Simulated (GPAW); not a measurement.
**Dielectric function and optical constants of TiB**

Aim: the dielectric function of TiB, and the optical constants that follow from it. The cell comes from an older database entry, whose edges can differ from later determinations, mostly by under a per cent.

Method: DFT, PBE, plane-wave PAW (GPAW data sets), scalar-relativistic, RPA, optical limit, in GPAW 26.7.0.

The database entry behind the starting cell is an old determination (1949), so it need not match the best structure at ambient conditions.

**1. The structure**

Symmetry: F-43m, No. 216, cubic system. The conventional cell has a = 4.202 Å, b = 4.202 Å, c = 4.202 Å, α = 90.00°, β = 90.00°, γ = 90.00°. Nearest to Ti lie 4 B at 1.82 Å. Nearest to B lie 4 Ti at 1.82 Å. Farther neighbours are not listed.

Structure file:

```cif
data_structure
_symmetry_space_group_name_H-M 'F-43m'
_symmetry_Int_Tables_number 216
_cell_length_a 4.2020
_cell_length_b 4.2020
_cell_length_c 4.2020
_cell_angle_alpha 90.000
_cell_angle_beta 90.000
_cell_angle_gamma 90.000
_cell_volume 74.19
loop_
_atom_site_label
_atom_site_type_symbol
_atom_site_symmetry_multiplicity
_atom_site_Wyckoff_symbol
_atom_site_fract_x
_atom_site_fract_y
_atom_site_fract_z
_atom_site_occupancy
Ti1 Ti 4 c 0.25000 0.25000 0.25000 1
B1 B 4 a 0.00000 0.00000 0.00000 1
```

**2. Ground state**

The self-consistent density comes first; it also tells whether there is a gap, which decides the occupations and the need for a Drude term.

This step: DFT, PBE, plane-wave PAW (GPAW data sets), scalar-relativistic, ground state (GPAW 26.7.0).

File gs.py:

```python
from ase import Atoms
from ase.dft.bandgap import bandgap
from gpaw import GPAW, PW, FermiDirac

atoms = Atoms(['Ti', 'B'],
              cell=[[0.00000000, 2.10100000, 2.10100000],
                    [2.10100000, 0.00000000, 2.10100000],
                    [2.10100000, 2.10100000, 0.00000000]],
              scaled_positions=[[0.75000000, 0.75000000, 0.75000000],
                                [0.00000000, 0.00000000, 0.00000000]],
              pbc=[True, True, True])
atoms.calc = GPAW(mode=PW(400), xc='PBE', kpts={'size': (9, 9, 9), 'gamma': True},
                  occupations=FermiDirac(0.05), maxiter=150, txt='gs.txt')
print('energy (eV)', atoms.get_potential_energy())
print('Fermi level (eV)', atoms.calc.get_fermi_level())
print('valence electrons', atoms.calc.get_number_of_electrons())
print('gap (eV)', bandgap(atoms.calc, output=None)[0])
print('direct gap (eV)', bandgap(atoms.calc, direct=True, output=None)[0])
atoms.calc.write('gs.gpw')
```

Command:

```
$ OMP_NUM_THREADS=1 python gs.py
```

Numbers of over 12 decimals in the logs are rounded to 6 here.

The log of the run:

```text
__  _  _
 | _ |_)|_||  |
 |__||  | ||/\| - 26.7.0

Versions:
  Python: 3.12.14
  ASE:    3.29.0
  Numpy:  2.5.5
  Scipy:  1.18.1
  Libxc:  7.0.0

Input parameters:
  mode=PW(ecut=400.0),
  kpts=MonkhorstPack(size=(9, 9, 9), gamma=True),
  maxiter=150,
  occupations=Occupations(name='fermi-dirac', width=0.05, fixmagmom=False),
  xc=XC(name='PBE')

Diagonalizing LCAO Hamiltonian
Converting LCAO to pw mode

                 Ti

       B

Atoms  # Å, Bohr magnetons
|   | symbol |        x |        y |        z |    initial magnetic moments |
| 0 |     Ti | 3.151500 | 3.151500 | 3.151500 | ( 0.0000,  0.0000,  0.0000) |
| 1 |      B | 0.000000 | 0.000000 | 0.000000 | ( 0.0000,  0.0000,  0.0000) |

Unit cell  # Å
| periodic |        x |        y |        z |  lengths |    angles |
|      yes | 0.000000 | 2.101000 | 2.101000 | 2.971263 | 60.000000 |
|      yes | 2.101000 | 0.000000 | 2.101000 | 2.971263 | 60.000000 |
|      yes | 2.101000 | 2.101000 | 0.000000 | 2.971263 | 60.000000 |

Number of symmetries: 24
Symmetry operations  # r_c * U_cc + t_c -> r_c
|    | kind |            matrix            |
|  0 |  E   |  1, 0, 0,  0, 1, 0,  0, 0, 1 |
|  1 |  σ   |  1, 0, 0,  0, 0, 1,  0, 1, 0 |
|  2 |  σ   |  1, 0,-1,  0, 1,-1,  0, 0,-1 |
|  3 |  C3  |  1, 0,-1,  0, 0,-1,  0, 1,-1 |
|  4 |  C3  |  1,-1, 0,  0,-1, 1,  0,-1, 0 |
|  5 |  σ   |  1,-1, 0,  0,-1, 0,  0,-1, 1 |
|  6 |  σ   |  0, 1, 0,  1, 0, 0,  0, 0, 1 |
|  7 |  C3  |  0, 1, 0,  0, 0, 1,  1, 0, 0 |
|  8 |  C2  |  0, 1,-1,  1, 0,-1,  0, 0,-1 |
|  9 |  S4  |  0, 1,-1,  0, 0,-1,  1, 0,-1 |
| 10 |  C3  |  0, 0, 1,  1, 0, 0,  0, 1, 0 |
| 11 |  σ   |  0, 0, 1,  0, 1, 0,  1, 0, 0 |
| 12 |  S4  |  0, 0,-1,  1, 0,-1,  0, 1,-1 |
| 13 |  C3  |  0, 0,-1,  0, 1,-1,  1, 0,-1 |
| 14 |  S4  |  0,-1, 1,  1,-1, 0,  0,-1, 0 |
| 15 |  C2  |  0,-1, 1,  0,-1, 0,  1,-1, 0 |
| 16 |  C3  |  0,-1, 0,  1,-1, 0,  0,-1, 1 |
| 17 |  S4  |  0,-1, 0,  0,-1, 1,  1,-1, 0 |
| 18 |  S4  | -1, 1, 0, -1, 0, 1, -1, 0, 0 |
| 19 |  C3  | -1, 1, 0, -1, 0, 0, -1, 0, 1 |
| 20 |  C3  | -1, 0, 1, -1, 1, 0, -1, 0, 0 |
| 21 |  S4  | -1, 0, 1, -1, 0, 0, -1, 1, 0 |
| 22 |  σ   | -1, 0, 0, -1, 1, 0, -1, 0, 1 |
| 23 |  C2  | -1, 0, 0, -1, 0, 1, -1, 1, 0 |

BZ-sampling:
  Number of BZ points: 729
  Number of IBZ points: 35

  Monkhorst-Pack size: [9, 9, 9]
  Monkhorst-Pack shift: [0, 0, 0]

K-points  # in reciprocal-cell coordinates
|     |                                coordinates |     weight |
|   0 | (  0.00000000,   0.00000000,   0.00000000) | 0.00137174 |
|   1 | (  0.11111111,   0.11111111,   0.00000000) | 0.00823045 |
|   2 | (  0.11111111,   0.11111111,   0.11111111) | 0.01097394 |
|   3 | (  0.22222222,   0.11111111,   0.11111111) | 0.01646091 |
|   4 | (  0.22222222,   0.22222222,   0.00000000) | 0.00823045 |
|   5 | (  0.22222222,   0.22222222,   0.11111111) | 0.03292181 |
|   6 | (  0.22222222,   0.22222222,   0.22222222) | 0.01097394 |
|   7 | (  0.33333333,   0.22222222,   0.11111111) | 0.03292181 |
|   8 | (  0.33333333,   0.22222222,   0.22222222) | 0.03292181 |
|   9 | (  0.33333333,   0.33333333,  -0.33333333) | 0.01646091 |
| ... |                                            |            |
|  34 | (  0.44444444,   0.44444444,   0.44444444) | 0.01097394 |

Plane wave coefficients: 347
Cutoff: 400.0 eV

Spin-components: 1 (collinear spins)
Bands:           13
Projectors:      11
Spin-degeneracy: 2
Datatype:        complex128

Parallelization:
  kpt:    1
  domain: 1
  band:   1

Density:
  Valence electrons: 15.0
  Components: 1
  Grid points: [14 14 14]
  Charge: 0.0  # |e|

Potential:
  Grid points: [14 14 14]

species:
  Ti:
    name:    Titanium
    id:
    Z:       22.0
    valence: 12
    core:    10
    charge:  0.0  # [|e|]
    compensation charges:
      type: gauss
      rc: 0.38  # [Å]
      lmax: 2
    cutoffs:
      filter: 2.23  # [Å]
      core: 1.02  # [Å]
    projectors
    | kind |    occ | energy [eV] | rcut [Å] |
    |   3s |  2.000 |     -62.623 |    1.270 |
    |   4s |  2.000 |      -4.466 |    1.270 |
    |   3p |  6.000 |     -38.862 |    1.058 |
    |   4p |  0.000 |      -1.466 |    1.058 |
    |   3d |  2.000 |      -4.258 |    1.058 |
    |    d |        |      22.953 |    1.058 |

    Using partial waves for Ti as LCAO basis

  B:
    name:    Boron
    id:
    Z:       5.0
    valence: 3
    core:    2
    charge:  0.0  # [|e|]
    compensation charges:
      type: gauss
      rc: 0.20  # [Å]
      lmax: 2
    cutoffs:
      filter: 1.14  # [Å]
      core: 1.38  # [Å]
    projectors
    | kind |    occ | energy [eV] | rcut [Å] |
    |   2s |  2.000 |      -9.443 |    0.635 |
    |   2p |  1.000 |      -3.606 |    0.635 |
    |    s |        |      17.768 |    0.635 |
    |    p |        |      23.605 |    0.635 |
    |    d |        |       0.000 |    0.635 |

    Using partial waves for B as LCAO basis

Reference energy: -23893.503849  # eV

eigensolver:
  PPCG
  Converge bands: occupied
  niter=2

density mixing:
  MSR1-Mixer
  Pratt-step length: 0.05
  Maximum mixing coefficient: 0.75
  Old densities: 10
  SVD Regularization: 0.005
  Good broyden scale: 1.0
  Trust region scale: 1.0
  Backstep threshold: 4.0
  History deletion threshold: 6.0
  Fourier metric: weight=20.0, sigma=0.015

occupation numbers:
  Fermi-Dirac:
    width: 0.0500  # eV

poisson solver:
  ecut: 3200.0  # eV

xc functional:
  name: PBE with 2 nearest neighbor stencil

convergence criteria:
- Maximum [total energy] change in last 3 cyles: 0.0005 eV / valence electron
- Maximum integral of absolute [dens]ity change: 0.0001 electrons / valence electron
- Maximum integral of absolute [eigenst]ate change: 4e-08 eV^2 / valence electron
maximum number of iterations: 150

SCF iterations
|iter     |      energy | eigst |  dens |
|iter:   1||  -10.179655 | -0.23 |       |
|iter:   2||   -9.810076 | -1.88 | -0.86 |
|iter:   3||   -8.716904 | -0.85 | -0.91 |
|iter:   4||   -8.717548 | -2.24 | -1.70 |
|iter:   5||   -8.721447c| -3.27 | -2.11 |
|iter:   6||   -8.722690c| -4.11 | -2.55 |
|iter:   7||   -8.722685c| -5.79 | -3.59 |
|iter:   8||   -8.722686c| -7.11 | -4.06c|
|iter:   9||   -8.722686c| -8.24c| -5.25c|

Converged in 9 steps
SCF loop duration: 2.704 s (0.300 s/step)
Energy contributions relative to reference atoms: (reference = -23893.503849)

Energy contributions:
  Kinetic:          52.238581
  Coulomb:         -38.082524
  Zero:              0.005387
  External:          0.000000
  Xc:              -22.880158
  Entropy:          -0.007941
  Spinorbit:         0.000000
  ----------------------------
  Free energy:      -8.726656
  Extrapolated:     -8.722686

dipole moment: (-2.254442, -2.254442, -2.254442)  # |e|*Ang

Fermi level: 10.554
Eigenvalues  # (at kpt = [0.000, 0.000, 0.000])
| band index |      eig [eV] | occ [0-2] |
|          0 |       -44.280 |     2.000 |
|          1 |       -20.426 |     2.000 |
|          2 |       -20.426 |     2.000 |
|          3 |       -20.426 |     2.000 |
|          4 |         1.575 |     2.000 |
|          5 |         8.574 |     2.000 |
|          6 |         8.574 |     2.000 |
|          7 |         8.574 |     2.000 |
|          8 |        13.795 |     0.000 |
|          9 |        13.795 |     0.000 |
|         10 |        22.757 |     0.000 |
|         11 |        23.282 |     0.000 |
|         12 |        23.282 |     0.000 |

No gap
No difference between direct/indirect transitions

--- standard output ---
energy (eV) -8.722686
Fermi level (eV) 10.553724
valence electrons 15.0
gap (eV) 0.0
direct gap (eV) 0.0
```

Wall time 4.2 s (1 thread of Arm Neoverse V2, shared host); peak memory 0.13 GiB.

Read-outs, printed or worked out from the files:

| Quantity | Value |
| --- | --- |
| energy | -8.723 eV |
| Fermi energy | 10.55 eV |
| electrons | 15 |

There are states at the Fermi level within the smearing, so the occupations stay smeared and the carriers get a Drude term.

**3. Bands for the response**

At the fixed density, many empty bands are solved on the mesh of the response, since the spectrum sums over them.

This step: DFT, PBE, plane-wave PAW (GPAW data sets), scalar-relativistic, bands at fixed density (GPAW 26.7.0).

File nscf.py:

```python
from ase.dft.bandgap import bandgap
from gpaw import GPAW, FermiDirac

calc = GPAW('gs.gpw').fixed_density(kpts={'size': (24, 24, 24), 'gamma': True}, nbands=28, convergence={'bands': 22},
                                    occupations=FermiDirac(0.05), txt='nscf.txt')
print('gap (eV)', bandgap(calc, output=None)[0])
print('direct gap (eV)', bandgap(calc, direct=True, output=None)[0])
calc.write('full.gpw', mode='all')
```

Command:

```
$ OMP_NUM_THREADS=1 python nscf.py
```

The log of the run:

```text
Diagonalizing LCAO Hamiltonian
Converting LCAO to pw mode
convergence criteria:
- Maximum integral of absolute [eigenst]ate change: 4e-08 eV^2 / valence electron
maximum number of iterations: 150

SCF iterations
|iter     |      energy | eigst |  dens |
|iter:   1||             | +2.39 |       |
|iter:   2||             | -0.04 |       |
|iter:   3||             | -2.11 |       |
|iter:   4||             | -4.12 |       |
|iter:   5||             | -6.09 |       |
|iter:   6||             | -7.45c|       |
SCF steps: 6
  __  _  _
 | _ |_)|_||  |
 |__||  | ||/\| - 26.7.0

Versions:
  Python: 3.12.14
  ASE:    3.29.0
  Numpy:  2.5.5
  Scipy:  1.18.1
  Libxc:  7.0.0

Input parameters:
  mode=PW(ecut=400.0),
  convergence={'bands': 22},
  gpts=array([14, 14, 14]),
  kpts=MonkhorstPack(size=(24, 24, 24), gamma=True),
  maxiter=150,
  nbands=28,
  occupations=Occupations(name='fermi-dirac', width=0.05, fixmagmom=False),
  parallel={},
  xc=XC(name='PBE')

--- standard output ---
gap (eV) 0.0
direct gap (eV) 0.0
```

The job ended after 45 s (1 thread; peak memory 0.24 GiB).

(Part 1 of 2 ends here.)

[Machine, clock and banner lines and Python warnings are left out of the logs.]

[Logs are printed without paths, hosts, clocks, repeated set-up lines and the standing remarks that a program may print on its own settings, such as how far it seeks lower states.]

[Hosts, paths, dates, database ids (printed as entryN), source tags and the programs' standing remarks are cut or masked in the printed files.]
